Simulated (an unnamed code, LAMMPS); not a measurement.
# An extra electron or hole in glassy 58SiO2-23Al2O3-8K2O-8MgO-4Sc2O3 (mol %) (90 atoms)

Does an extra electron or hole in glassy 58SiO2-23Al2O3-8K2O-8MgO-4Sc2O3 (mol %) (90 atoms) stay spread out, or do the atoms trap it?

Main program and level: unnamed code; Kohn-Sham DFT, PBE, PAW (set soft_2), plane waves.

### 1. The structure

The cell holds 90 atoms: 15 Si, 12 Al, 4 K, 2 Mg, 2 Sc and 55 O. Cell: a = 10.393 Å, b = 10.393 Å, c = 10.393 Å, α = 90.0°, β = 90.0°, γ = 90.0°. 90 atoms (15 Si, 12 Al, 4 K, 2 Mg, 2 Sc, 55 O) placed at random at 2.59 g/cm³, melted at 4000 K for 10 ps at fixed volume with the Morse and Coulomb pair potential with partial charges (Pedone, Malavasi, Menziani, Cormack and Segre, J. Phys. Chem. B 110, 11780 (2006)). Quenched from 4000 K to 300 K at 10 K/ps and fixed volume, held 10 ps at zero pressure, then minimised at fixed cell.

What the set-up can't give: The quench rate of 10 K/ps far exceeds what a furnace or splat quench reaches, so expect more defects and frozen-in strain than in a real sample. The starting topology of bonds comes from the classical model, and needn't be the one that DFT or experiment would give. Sampling is at Γ alone, for a cell whose shortest periodic width is 10 Å.

### 2. Single point at the start

A single point comes first, to see the forces before anything moves.

Input file input.yaml:

```yaml
crystal:
  lattice:
    - [10.39302, 0.0, 0.0]
    - [0.0, 10.39302, 0.0]
    - [0.0, 0.0, 10.39302]
  atoms:
    - { symbol: Si, position: [0.02858, 0.50235, 0.41234] }
    - { symbol: Si, position: [0.2229, 0.01188, 0.56147] }
    - { symbol: Si, position: [0.39814, 0.38627, 0.63223] }
    - { symbol: Si, position: [0.83478, 0.76579, 0.63056] }
    - { symbol: Si, position: [0.992, 0.11286, 0.72692] }
    - { symbol: Si, position: [0.2362, 0.70901, 0.50855] }
    - { symbol: Si, position: [0.60303, 0.37482, 0.13068] }
    - { symbol: Si, position: [0.76849, 0.80388, 0.90939] }
    - { symbol: Si, position: [0.22584, 0.39374, 0.20485] }
    - { symbol: Si, position: [0.17628, 0.01236, 0.19592] }
    - { symbol: Si, position: [0.7561, 0.02723, 0.56554] }
    - { symbol: Si, position: [0.60489, 0.72318, 0.2556] }
    - { symbol: Si, position: [0.84013, 0.24714, 0.038] }
    - { symbol: Si, position: [0.37875, 0.69836, 0.04438] }
    - { symbol: Si, position: [0.51451, 0.94657, 0.98554] }
    - { symbol: Al, position: [0.4749, 0.99371, 0.26984] }
    - { symbol: Al, position: [0.04229, 0.47682, 0.98954] }
    - { symbol: Al, position: [0.4092, 0.65601, 0.74376] }
    - { symbol: Al, position: [0.37332, 0.22476, 0.38351] }
    - { symbol: Al, position: [0.73451, 0.53909, 0.45048] }
    - { symbol: Al, position: [0.00518, 0.99246, 5.0e-05] }
    - { symbol: Al, position: [0.44349, 0.51645, 0.36727] }
    - { symbol: Al, position: [0.09455, 0.74127, 0.06469] }
    - { symbol: Al, position: [0.81414, 0.60229, 0.09153] }
    - { symbol: Al, position: [0.48033, 0.96467, 0.69966] }
    - { symbol: Al, position: [0.09997, 0.68152, 0.76879] }
    - { symbol: Al, position: [0.0876, 0.40032, 0.69953] }
    - { symbol: K, position: [0.95393, 0.79814, 0.33922] }
    - { symbol: K, position: [0.27789, 0.2477, 0.90704] }
    - { symbol: K, position: [0.73129, 0.46346, 0.75626] }
    - { symbol: K, position: [0.79036, 0.97795, 0.21592] }
    - { symbol: Mg, position: [0.99274, 0.16204, 0.43127] }
    - { symbol: Mg, position: [0.23272, 0.94329, 0.8788] }
    - { symbol: Sc, position: [0.5698, 0.22155, 0.8564] }
    - { symbol: Sc, position: [0.67061, 0.2462, 0.36421] }
    - { symbol: O, position: [0.50375, 0.03746, 0.86002] }
    - { symbol: O, position: [0.33509, 0.49094, 0.24373] }
    - { symbol: O, position: [0.73398, 0.25911, 0.16322] }
    - { symbol: O, position: [0.30314, 0.99462, 0.69623] }
    - { symbol: O, position: [0.21662, 0.86519, 0.50502] }
    - { symbol: O, position: [0.18822, 0.05579, 0.04573] }
    - { symbol: O, position: [0.38824, 0.85821, 0.98876] }
    - { symbol: O, position: [0.81756, 0.88624, 0.53151] }
    - { symbol: O, position: [0.63768, 0.85995, 0.96512] }
    - { symbol: O, position: [0.0243, 0.42236, 0.54527] }
    - { symbol: O, position: [0.49708, 0.69566, 0.14488] }
    - { symbol: O, position: [0.31142, 0.96957, 0.24975] }
    - { symbol: O, position: [0.24305, 0.69108, 0.10554] }
    - { symbol: O, position: [0.56893, 0.86115, 0.31081] }
    - { symbol: O, position: [0.54989, 0.37503, 0.27063] }
    - { symbol: O, position: [0.0829, 0.07293, 0.29834] }
    - { symbol: O, position: [0.78707, 0.65488, 0.93272] }
    - { symbol: O, position: [0.12663, 0.7759, 0.90036] }
    - { symbol: O, position: [0.35956, 0.64668, 0.45035] }
    - { symbol: O, position: [0.28498, 0.25626, 0.24602] }
    - { symbol: O, position: [0.51151, 0.13219, 0.35493] }
    - { symbol: O, position: [0.92547, 0.12525, 0.0593] }
    - { symbol: O, position: [0.02496, 0.25767, 0.75533] }
    - { symbol: O, position: [0.84918, 0.08512, 0.67879] }
    - { symbol: O, position: [0.25099, 0.38745, 0.6797] }
    - { symbol: O, position: [0.07496, 0.88637, 0.14223] }
    - { symbol: O, position: [0.69193, 0.49246, 0.10764] }
    - { symbol: O, position: [0.04539, 0.0249, 0.83692] }
    - { symbol: O, position: [0.98775, 0.6152, 0.08083] }
    - { symbol: O, position: [0.29205, 0.12244, 0.48678] }
    - { symbol: O, position: [0.17417, 0.41078, 0.06233] }
    - { symbol: O, position: [0.10356, 0.41852, 0.30613] }
    - { symbol: O, position: [0.39302, 0.62747, 0.91016] }
    - { symbol: O, position: [0.39722, 0.37348, 0.47557] }
    - { symbol: O, position: [0.53058, 0.02585, 0.11166] }
    - { symbol: O, position: [0.06379, 0.52222, 0.82321] }
    - { symbol: O, position: [0.98034, 0.73771, 0.67052] }
    - { symbol: O, position: [0.79608, 0.1174, 0.44225] }
    - { symbol: O, position: [0.70498, 0.386, 0.49286] }
    - { symbol: O, position: [0.88624, 0.53584, 0.36613] }
    - { symbol: O, position: [0.88275, 0.879, 0.97656] }
    - { symbol: O, position: [0.60164, 0.607, 0.36098] }
    - { symbol: O, position: [0.61082, 0.02013, 0.6097] }
    - { symbol: O, position: [0.74877, 0.72381, 0.19692] }
    - { symbol: O, position: [0.47135, 0.27327, 0.70179] }
    - { symbol: O, position: [0.4734, 0.80255, 0.71418] }
    - { symbol: O, position: [0.11378, 0.63134, 0.4463] }
    - { symbol: O, position: [0.46485, 0.5183, 0.6736] }
    - { symbol: O, position: [0.77142, 0.64313, 0.57327] }
    - { symbol: O, position: [0.23941, 0.67629, 0.66908] }
    - { symbol: O, position: [0.75151, 0.22871, 0.91466] }
    - { symbol: O, position: [0.76977, 0.82224, 0.75773] }
    - { symbol: O, position: [0.91806, 0.37588, 0.02229] }
    - { symbol: O, position: [0.07824, 0.07112, 0.59388] }
    - { symbol: O, position: [0.52327, 0.32575, 0.0151] }
kpoints:
  mp_grid: { grid: [1, 1, 1] }
hamiltonian:
  xc: pbe
scf:
  occupations: { method: fixed }
output:
  forces: true
```

Launch:

```sh
$ dft run input.yaml --threads 4 --pin off --max-ram 8192MiB --backend cpu --events-out ev --progress --plain --runs-dir out
```

Numbers of over 12 decimals in the logs are rounded to 6 here.

The log of the run:

```text
[...]
Pseudopotentials: kind: paw
Pseudopotential: Si, paw, valence charge 4, recommended cutoff 420 eV (normal), Si.paw
Pseudopotential: Al, paw, valence charge 3, recommended cutoff 420 eV (normal), Al.paw
Pseudopotential: K, paw, valence charge 9, recommended cutoff 420 eV (normal), K.paw
Pseudopotential: Mg, paw, valence charge 10, recommended cutoff 420 eV (normal), Mg.paw
Pseudopotential: Sc, paw, valence charge 11, recommended cutoff 420 eV (normal), Sc.paw
Pseudopotential: O, paw, valence charge 6, recommended cutoff 420 eV (normal), O.paw
[...]
Crystal: 90 atoms, lattice volume = 1122.601 Å³
Basis set: ecut = 420 eV, 21975 PW (Γ), exchange–correlation on 144×144×144 points (8 copies of the dense FFT grid, shifted against one another)
Bands: 342, of which v1, the nominal top of the filled ones, is band 252 counted from 1 (251 counted from 0)
Symmetry: 1 space group operations
Space group: P1 (ITA 1), of the structure as read, at distance tolerance 1.0e-4 Å
k-points: 1
[...]
Initial density: superposition of atomic densities (neutral atoms: chi_scale 0, normalization atom), corrected by the library's trained network
Initial wavefunctions: pseudopotential atomic-orbital guess
[...]
SCF iter   1: F=—  HF=-61573.078543 eV  |F-HF|=—  |Δ(HF+E_count)|=         —  Δρ=2.22e-3  dr2=7.99e-2  ethr=1.77e-3  ⟨swp⟩=4.0  Hψ=1184  notcnv=0  defer=88
preconditioner: auto → Resta (q_TF=auto, 2.387 Å⁻¹)  ε∞=3.3  [insulator: Δε(μ)=3.363 eV  Ē_g=15.601 eV  n_scr=250 (ndim 8)  ℏωp=23.9 eV  f_vac=0.079  ε∞_Penn≈3.3]
SCF iter   2: F=—  HF=-61573.076656 eV  |F-HF|=—  |Δ(HF+E_count)|=   1.89e-3  Δρ=1.23e-3  dr2=2.00e-2  ethr=1.58e-5  ⟨swp⟩=3.0  Hψ=601  notcnv=0  defer=88
SCF iter   3: F=—  HF=-61573.078336 eV  |F-HF|=—  |Δ(HF+E_count)|=   1.68e-3  Δρ=5.71e-4  dr2=6.01e-3  ethr=3.96e-6  ⟨swp⟩=2.0  Hψ=446  notcnv=0  defer=74
automatic band count: iteration 3 solves 328 bands in place of 342: the levels show a gap, and the empty bands left out lie too high to hold charge; the band table lists the bands solved (type scf.n_extra_bands for more)
SCF iter   4: F=—  HF=-61573.078158 eV  |F-HF|=—  |Δ(HF+E_count)|=   1.78e-4  Δρ=2.15e-4  dr2=5.38e-4  ethr=1.19e-6  ⟨swp⟩=2.0  Hψ=460  notcnv=0  defer=74
SCF iter   5: F=—  HF=-61573.078199 eV  |F-HF|=—  |Δ(HF+E_count)|=   4.04e-5  Δρ=1.15e-4  dr2=1.44e-4  ethr=1.07e-7  ⟨swp⟩=2.0  Hψ=458  notcnv=0  defer=72
SCF iter   6: F=—  HF=-61573.078215 eV  |F-HF|=—  |Δ(HF+E_count)|=   1.64e-5  Δρ=3.30e-5  dr2=1.45e-5  ethr=2.86e-8  ⟨swp⟩=2.0  Hψ=490  notcnv=0  defer=68
SCF iter   7: F=—  HF=-61573.080177 eV  |F-HF|=—  |Δ(HF+E_count)|=   1.96e-3  Δρ=1.73e-5  dr2=3.21e-6  ethr=2.87e-9  ⟨swp⟩=2.0  Hψ=580  notcnv=0  defer=67
SCF iter   8: F=—  HF=-61573.080178 eV  |F-HF|=—  |Δ(HF+E_count)|=   1.35e-6  Δρ=8.48e-6  dr2=8.50e-7  ethr=6.36e-10  ⟨swp⟩=2.0  Hψ=498  notcnv=0  defer=67
SCF iter   9: F=-61573.080179 eV  HF=-61573.080179 eV  |F-HF|=2.00e-8  |Δ(HF+E_count)|=   3.44e-7  Δρ=2.57e-6  dr2=7.98e-8  ethr=1.98e-11  ⟨swp⟩=3.0  Hψ=1093  notcnv=0
SCF 1 converged in 9 iterations: F = -61573.080179 eV  dr2 = 7.98e-8
[...]
SCF converged after 9 iterations
Free energy (F): -61573.080179 eV
Harris-Foulkes:  -61573.080179 eV  (|F-HF|=2.00e-8)
Internal energy: -61573.080179 eV  (E = F + TS)
E sigma→0 (E₀):  -61573.080179 eV
Fermi energy:    4.875138 eV
--- Per-component energies (eV) ---
[...]
Σ components = -61573.080179   (vs F -61573.080179, Δ=0.00e0)
--- Forces (eV/Å), atoms counted from 1 ---
  atom   1  Si     0.95272747     0.03165983     0.56885431
  atom   2  Si     0.29330223    -0.54694996     0.62973130
  atom   3  Si    -1.31103273     1.16696023     0.53193197
  atom   4  Si     0.81523229     0.70656700     1.53723882
[...]
atom  90  O     -1.80381286    -1.28660739    -2.76927456
  max |Σ_I F_I| component: 1.58e-4 eV/Å
```

Wall time 8.2 s (4 threads of Arm Neoverse V2, shared host); peak memory 1.4 GiB; 31 s of CPU time.

The r.m.s. force at the start is 0.84 eV/Å.

### 3. Relaxation

The atoms are relaxed in the fixed cell, aiming at the force tolerance of the input.

Input file input.yaml:

```yaml
crystal:
  lattice:
    - [10.39302, 0.0, 0.0]
    - [0.0, 10.39302, 0.0]
    - [0.0, 0.0, 10.39302]
  atoms:
    [... the 90 atom lines of step 2 ...]
kpoints:
  mp_grid: { grid: [1, 1, 1] }
hamiltonian:
  xc: pbe
scf:
  occupations: { method: fixed }
output:
  forces: true
relax:
  f_tol: 0.05
  max_steps: 120
```

The log of the run:

```text
[...]
Crystal: 90 atoms, lattice volume = 1122.601 Å³
Basis set: ecut = 420 eV, 21975 PW (Γ), exchange–correlation on 144×144×144 points (8 copies of the dense FFT grid, shifted against one another)
Bands: 342, of which v1, the nominal top of the filled ones, is band 252 counted from 1 (251 counted from 0)
Symmetry: 1 space group operations
[...]
k-points: 1
[...]
SCF iter   1: F=—  HF=-61573.078543 eV  |F-HF|=—  |Δ(HF+E_count)|=         —  Δρ=2.22e-3  dr2=7.99e-2  ethr=1.77e-3  ⟨swp⟩=4.0  Hψ=1184  notcnv=0  defer=88
[...]
SCF iter   6: F=-61573.080173 eV  HF=-61573.080171 eV  |F-HF|=1.73e-6  |Δ(HF+E_count)|=   3.14e-5  Δρ=3.30e-5  dr2=1.45e-5  ethr=1.24e-8  ⟨swp⟩=3.0  Hψ=1090  notcnv=0
SCF 1 converged in 6 iterations: F = -61573.080173 eV  dr2 = 1.45e-5
[...]
relax step   1: F+E_penalty+E_count = -61573.08017302 eV  Δ(F+E_penalty+E_count) = +0.000e0 eV  max|allowed force component| = 2.769e0 eV/Å  Δτ_max = 0.0000 Å  (6 SCF iters, dr2 threshold 6.25e-5 eV, accepted)
[... from here on, the SCF cycles and remarks between the steps are left out ...]
relax step   2: F+E_penalty+E_count = -61575.04494538 eV  Δ(F+E_penalty+E_count) = -1.965e0 eV  max|allowed force component| = 1.770e0 eV/Å  Δτ_max = 0.1949 Å  (6 SCF iters, dr2 threshold 1.00e-4 eV, accepted)
relax step   3: F+E_penalty+E_count = -61576.25611710 eV  Δ(F+E_penalty+E_count) = -1.211e0 eV  max|allowed force component| = 6.695e-1 eV/Å  Δτ_max = 0.1869 Å  (7 SCF iters, dr2 threshold 1.00e-4 eV, accepted)
relax step   4: F+E_penalty+E_count = -61576.50930867 eV  Δ(F+E_penalty+E_count) = -2.532e-1 eV  max|allowed force component| = 4.135e-1 eV/Å  Δτ_max = 0.2000 Å  (7 SCF iters, dr2 threshold 6.42e-5 eV, accepted)
relax step   5: F+E_penalty+E_count = -61576.65007705 eV  Δ(F+E_penalty+E_count) = -1.408e-1 eV  max|allowed force component| = 2.909e-1 eV/Å  Δτ_max = 0.1388 Å  (7 SCF iters, dr2 threshold 2.45e-5 eV, accepted)
relax step   6: F+E_penalty+E_count = -61576.75207971 eV  Δ(F+E_penalty+E_count) = -1.020e-1 eV  max|allowed force component| = 5.551e-1 eV/Å  Δτ_max = 0.1798 Å  (7 SCF iters, dr2 threshold 3.23e-5 eV, accepted)
relax step   7: F+E_penalty+E_count = -61576.69571052 eV  Δ(F+E_penalty+E_count) = +5.637e-2 eV  max|allowed force component| = 7.697e-1 eV/Å  Δτ_max = 0.2000 Å  (7 SCF iters, dr2 threshold 1.00e-4 eV, rejected (line search))
relax step   8: F+E_penalty+E_count = -61576.85887332 eV  Δ(F+E_penalty+E_count) = -1.068e-1 eV  max|allowed force component| = 2.945e-1 eV/Å  Δτ_max = 0.1000 Å  (10 SCF iters, accepted)
relax step   9: F+E_penalty+E_count = -61576.90318732 eV  Δ(F+E_penalty+E_count) = -4.431e-2 eV  max|allowed force component| = 2.230e-1 eV/Å  Δτ_max = 0.0976 Å  (7 SCF iters, dr2 threshold 2.44e-5 eV, accepted)
relax step  10: F+E_penalty+E_count = -61576.91776189 eV  Δ(F+E_penalty+E_count) = -1.457e-2 eV  max|allowed force component| = 3.313e-1 eV/Å  Δτ_max = 0.1500 Å  (7 SCF iters, dr2 threshold 1.40e-5 eV, accepted)
relax step  11: F+E_penalty+E_count = -61576.96519586 eV  Δ(F+E_penalty+E_count) = -4.743e-2 eV  max|allowed force component| = 1.486e-1 eV/Å  Δτ_max = 0.0698 Å  (6 SCF iters, dr2 threshold 6.30e-5 eV, accepted)
relax step  12: F+E_penalty+E_count = -61576.97254144 eV  Δ(F+E_penalty+E_count) = -7.346e-3 eV  max|allowed force component| = 1.940e-1 eV/Å  Δτ_max = 0.2000 Å  (8 SCF iters, dr2 threshold 4.45e-6 eV, accepted)
relax step  13: F+E_penalty+E_count = -61576.98631183 eV  Δ(F+E_penalty+E_count) = -1.377e-2 eV  max|allowed force component| = 8.154e-2 eV/Å  Δτ_max = 0.1271 Å  (7 SCF iters, dr2 threshold 7.57e-6 eV, accepted)
relax step  14: F+E_penalty+E_count = -61576.98306585 eV  Δ(F+E_penalty+E_count) = +3.246e-3 eV  max|allowed force component| = 1.005e-1 eV/Å  Δτ_max = 0.0627 Å  (9 SCF iters, rejected (line search))
relax step  15: F+E_penalty+E_count = -61576.98910370 eV  Δ(F+E_penalty+E_count) = -2.792e-3 eV  max|allowed force component| = 3.267e-2 eV/Å  Δτ_max = 0.0307 Å  (9 SCF iters, accepted)
SCF converged after 9 iterations
Free energy (F): -61576.989104 eV
[...]
Internal energy: -61576.989104 eV  (E = F + TS)
E sigma→0 (E₀):  -61576.989104 eV
Fermi energy:    4.450270 eV
[...]
--- Forces (eV/Å), atoms counted from 1 ---
  atom   1  Si     0.00527571    -0.01603249    -0.00360465
  atom   2  Si     0.00453641     0.00224298    -0.01274164
  atom   3  Si     0.02217901    -0.00307200     0.00883611
  atom   4  Si    -0.01075991     0.00876720    -0.01682095
  atom   5  Si    -0.01913703    -0.01825478     0.00532554
  atom   6  Si    -0.00404997     0.00618780    -0.00472166
  atom   7  Si    -0.00951625    -0.00571246    -0.01151784
  atom   8  Si    -0.01244512     0.02502370     0.00483933
  atom   9  Si     0.01382176     0.00692321    -0.01564311
  atom  10  Si     0.00777354     0.00585629     0.01130417
  atom  11  Si    -0.00263370     0.02760314    -0.01538565
  atom  12  Si    -0.01468849    -0.00221725     0.00873707
  atom  13  Si    -0.00100301     0.00852051    -0.00268414
  atom  14  Si    -0.00410158    -0.00111046    -0.00226806
[...]
atom  89  O     -0.00068292     0.00293252     0.00629142
  atom  90  O      0.00147515    -0.00097799    -0.00501260
  max |Σ_I F_I| component: 1.35e-4 eV/Å
--- Relaxed structure (15 steps of the walk, 13 accepted, 0 SCFs on fresh bases) ---
  F+E_penalty+E_count = -61576.98910370 eV   max|allowed force component| = 3.267e-2 eV/Å
  atoms:
    - { symbol: Si, position: [0.022869, 0.495077, 0.434869] }
    - { symbol: Si, position: [0.226852, 0.00157088, 0.565409] }
    - { symbol: Si, position: [0.412195, 0.379028, 0.641739] }
    - { symbol: Si, position: [0.831823, 0.777046, 0.632999] }
[...]
- { symbol: O, position: [0.501948, 0.309495, 0.016216] }
```

The job ended after 1.7 min (4 threads; peak memory 1.3 GiB; 6.6 min of CPU time).

The relaxation converged after 15 steps, 3.91 eV below its start, with a largest force component of 0.033 eV/Å.

(Continued in part 2 of 4.)

[Logs are printed without paths, hosts, clocks, repeated set-up lines and the standing remarks that a program may print on its own settings, such as how far it seeks lower states.]

[Hosts, paths, dates, database ids (printed as entryN), source tags and the programs' standing remarks are cut or masked in the printed files.]
